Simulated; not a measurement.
# Cost against accuracy in the optics of AlN, part 2 of 2

Settings are changed, step by step, from a base run on AlN. The cell comes from an older database entry, whose edges can differ from later determinations, mostly by under a per cent.

DFT, PBE, plane-wave PAW, default files, scalar-relativistic, independent-particle optical response without local fields.

So far. Step 5 (Scissors of 1.2 eV): ε∞ goes from 4.65 to 4.22, the least direct gap goes from 4.21 to 5.41 eV, the onset goes from 4.38 to 5.56 eV and the main peak goes from 7.96 to 9.16 eV, at about the same cost.

The database entry behind the starting cell differs from later determinations by our own check (inner coordinate u about 0.002 short), so it need not match the best structure at ambient conditions.

## 6. Scissors of 1.6 eV (continued)

The Im ε, E ∥ x or y has structure finer than the step of the table below, so its rows give means over 0.5 eV, whole bins alone (the curve runs from 0 to 14 eV). Peaks (eV: height): base run 7.95: 10.0, 10.80: 7.47, 11.80: 6.01; scissors of 1.6 eV 9.55: 10.0, 12.40: 7.47, 13.40: 6.01.

The runs together, line E ∥ x or y. The Im ε, E ∥ x or y by photon energy; means over each step:

| photon energy (eV) | base run | scissors of 1.6 eV |
| --- | --- | --- |
| 4.0 | 4.0e-4 | 0 |
| 4.5 | 0.326 | 0 |
| 5.0 | 0.800 | 0 |
| 5.5 | 1.04 | 1.5e-5 |
| 6.0 | 2.07 | 0.206 |
| 6.5 | 4.50 | 0.739 |
| 7.0 | 6.73 | 0.997 |
| 7.5 | 8.52 | 1.68 |
| 8.0 | 9.20 | 4.03 |
| 8.5 | 6.40 | 6.26 |
| 9.0 | 5.77 | 8.32 |
| 9.5 | 4.04 | 9.33 |
| 10.0 | 4.55 | 6.90 |
| 10.5 | 5.29 | 5.82 |
| 11.0 | 5.89 | 4.40 |
| 11.5 | 4.85 | 4.32 |
| 12.0 | 5.52 | 4.92 |
| 12.5 | 5.41 | 6.38 |
| 13.0 | 4.69 | 4.53 |
| 13.5 | 3.52 | 5.62 |

ε∞ goes from 4.65 to 4.10, the least direct gap goes from 4.21 to 5.81 eV, the onset goes from 4.38 to 5.96 eV and the main peak goes from 7.96 to 9.56 eV, at about the same cost.

## 7. Scissors of 2 eV

The input, input.yaml:

```yaml
crystal:
  lattice:
    - [3.113, 0.0, 0.0]
    - [-1.5565, 2.695937082, 0.0]
    - [0.0, 0.0, 4.981]
  atoms:
    - { symbol: Al, position: [0.6666666667, 0.3333333333, 0.5] }
    - { symbol: Al, position: [0.3333333333, 0.6666666667, 0.0] }
    - { symbol: "N", position: [0.6666666667, 0.3333333333, 0.88] }
    - { symbol: "N", position: [0.3333333333, 0.6666666667, 0.38] }
kpoints:
  mp_grid: { grid: [9, 9, 5] }
scf:
  occupations: { method: fixed }
hamiltonian:
  xc: pbe
  pseudopotentials: { kind: paw }
output:
  optics:
    e_range: [0, 14]
    de: 0.05
    sigma: 0.1
    scissors: 2.0
    nscf_kmesh: { grid: [9, 9, 5] }
    bands: { spectra_wanted_up_to: 14 }
```

Launch:

```sh
$ dft run input.yaml --threads 4 --pin off --max-ram 8192MiB --backend cpu --events-out ev --progress --plain --runs-dir out
```

Numbers of over 12 decimals in the logs are rounded to 6 here.

The program printed:

```text
[...]
Crystal: 4 atoms, lattice volume = 41.803 Å³
Basis set: ecut = 420 eV, 809 PW (Γ)
Bands: 12, of which v1, the nominal top of the filled ones, is band 8 counted from 1 (7 counted from 0)
[...]
k-points: 36 of 405 (time reversal used)
[...]
SCF 1 converged in 7 iterations: F = -1848.498044 eV  dr2 = 7.96e-13
[...]
SCF converged after 7 iterations
Free energy (F): -1848.498044 eV
[...]
Fermi energy:    7.119479 eV
[...]
(head of the table of spectra)
# eps_inf(xx yy zz) = 3.946730 3.946730 4.075110
# eps_inf_bands = all
# eps_inf_summed_bands(xx yy zz) = 3.861208 3.861208 3.991487
# eps_inf_completed(xx yy zz) = 3.946730 3.946730 4.075110
# k_sum = mesh_cells
# eps2_relative_error = 0.0006
# eps_inf_relative_error = 0.0053
# f_sum_n_eff(xx yy zz) = 11.001548 11.001548 11.032042 of n_electrons = 16.000000
# f_sum_n_eff_momentum_only(xx yy zz) = 12.092561 12.092561 12.160871
# n_bands = 22
# n_bands_set_by = photon_energy
# valid_up_to_ev = 20.311943
# evaluated_top_ev = 39.900000
# all_electron_strengths = true
# band_completion = completed
# lanczos_steps = 6
# wanted_up_to_ev = 14.000000
# change_inside_cells = 0.0004 (estimated)
```

Elapsed: 34 s, on 4 threads of AMD EPYC (Zen 3), shared host; peak memory 0.54 GiB.

Read-outs, printed or worked out from the files:

- electronic dielectric constant ε∞, mean over x, y and z (by symmetry where fewer were run): 3.990
- absorption onset, first axis (α over 10⁴ cm⁻¹, or the direct gap if that lies higher): 6.357 eV
- main peak of Im epsilon, first axis: 9.958 eV
- least direct gap on the mesh: 6.213 eV
- spectra valid up to: 20.31 eV

The Im ε, E ∥ x or y has structure finer than the step of the table below, so its rows give means over 0.5 eV, whole bins alone (the curve runs from 0 to 14 eV). Peaks (eV: height): base run 7.95: 10.0, 10.80: 7.47, 11.80: 6.01; scissors of 2 eV 9.95: 10.0, 12.80: 7.47, 13.80: 6.01.

The runs together, line E ∥ x or y. The Im ε, E ∥ x or y by photon energy; means over each step:

```
photon energy (eV)  base run  scissors of 2 eV
               4.0    4.0e-4                 0
               4.5     0.326                 0
               5.0     0.800                 0
               5.5      1.04                 0
               6.0      2.07            4.0e-4
               6.5      4.50             0.326
               7.0      6.73             0.800
               7.5      8.52              1.04
               8.0      9.20              2.07
               8.5      6.40              4.50
               9.0      5.77              6.73
               9.5      4.04              8.52
              10.0      4.55              9.20
              10.5      5.29              6.40
              11.0      5.89              5.77
              11.5      4.85              4.04
              12.0      5.52              4.55
              12.5      5.41              5.29
              13.0      4.69              5.89
              13.5      3.52              4.85
```

ε∞ goes from 4.65 to 3.99, the least direct gap goes from 4.21 to 6.21 eV, the onset goes from 4.38 to 6.36 eV and the main peak goes from 7.96 to 9.96 eV, at about the same cost.

## 8. Cost and result

Times are for 4 threads of AMD EPYC (Zen 3), shared host. Results by setting:

```csv
no.,run,least direct gap on the mesh (eV),"absorption onset, first axis (α over 10⁴ cm⁻¹, or the direct gap if that lies higher) (eV)","electronic dielectric constant ε∞, mean over x, y and z (by symmetry where fewer were run)","main peak of Im epsilon, first axis (eV)",time,memory (GiB)
1,spectrum,4.213,4.380,4.651,7.958,33 s,0.56
2,scissors of 0.4 eV,4.613,4.774,4.494,8.358,42 s,0.55
3,scissors of 0.8 eV,5.013,5.169,4.351,8.758,43 s,0.55
4,scissors of 1.2 eV,5.413,5.565,4.220,9.158,41 s,0.55
5,scissors of 1.6 eV,5.813,5.961,4.100,9.558,39 s,0.54
6,scissors of 2 eV,6.213,6.357,3.990,9.958,34 s,0.54
```

## 9. Outcome

* electronic dielectric constant ε∞, mean over x, y and z (by symmetry where fewer were run) (independent particles): 4.65
* absorption onset, first axis (α over 10⁴ cm⁻¹, or the direct gap if that lies higher): 4.38 eV
* main peak of Im epsilon, first axis: 7.96 eV

ε∞ moves most in “scissors of 2 eV” (-14 %), “scissors of 1.6 eV” (-12 %) and “scissors of 1.2 eV” (-9 %). The absorption coefficient passes 10⁴ cm⁻¹ at 4.38 eV, in the ultraviolet, so the visible is passed. Across the runs of step 8 the least direct gap on the mesh runs from 4.21 eV (spectrum) to 6.21 eV (scissors of 2 eV). Excitons and phonon-assisted transitions are missing, and so are local fields; PBE gaps are as a rule too small, which pulls the onset down and ε∞ up. In the base run ε includes the program's bounded estimate of what the bands above those summed add.

[Logs are printed without paths, hosts, clocks, repeated set-up lines and the standing remarks that a program may print on its own settings, such as how far it seeks lower states.]

[Hosts, paths, dates, database ids (printed as entryN), source tags and the programs' standing remarks are cut or masked in the printed files.]
